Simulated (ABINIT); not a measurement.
An input for ABINIT 10.8.3 (AgCl (Pm-3m)):

```
acell 3*1.0 Angstrom
rprim 
  3.433973000000 0.000000000000 0.000000000000
  0.000000000000 3.433973000000 0.000000000000
  0.000000000000 0.000000000000 3.433973000000
ntypat 2
znucl 47 17
natom 2
typat 1 2
xred 
  0.000000000000 0.000000000000 0.000000000000
  0.500000000000 0.500000000000 0.500000000000
pp_dirpath "pseudos"
pseudos "Ag.upf, Cl.upf"
ecut 39
ngkpt 6 6 6
nshiftk 1
shiftk 0 0 0
kptopt 1
chksymbreak 0
iscf -2
irdden 1
istwfk *1
nband 68
nbdbuf 6
tolwfr 1e-09
nstep 60
prtvol 0
indata_prefix "in"
outdata_prefix "out"
tmpdata_prefix "tmp"
```

```sh
OMP_NUM_THREADS=1 mpirun -n 4 abinit run.abi > log
```

**Question.** How long will it take on 4 MPI ranks of Arm Neoverse V2, shared host, and how much memory?

It took 22 s; on shared hardware allow 11 s to 44 s. Peak host memory was 0.32 GiB.

[Paths, hosts, dates, memory and timing lines, banners, echoed tables and standing remarks are left out of the program output.]

[Logs are printed without paths, hosts, clocks, repeated set-up lines and the standing remarks that a program may print on its own settings, such as how far it seeks lower states.]

[Runs of the session that timed out or met a known fault of the program may be left out.]

[Hosts, paths, dates, database ids (printed as entryN), source tags and the programs' standing remarks are cut or masked in the printed files.]

[G0W0 gaps are taken among the corrected bands and points alone; a level outside them can change the order at an edge.]

[Where the unnamed code stands beside ABINIT at settings called matched, ABINIT's density can come from a denser mesh and the files from another edition; pairs whose starting gaps differed by over 0.03 eV were left out, so agreement reads better than it is.]
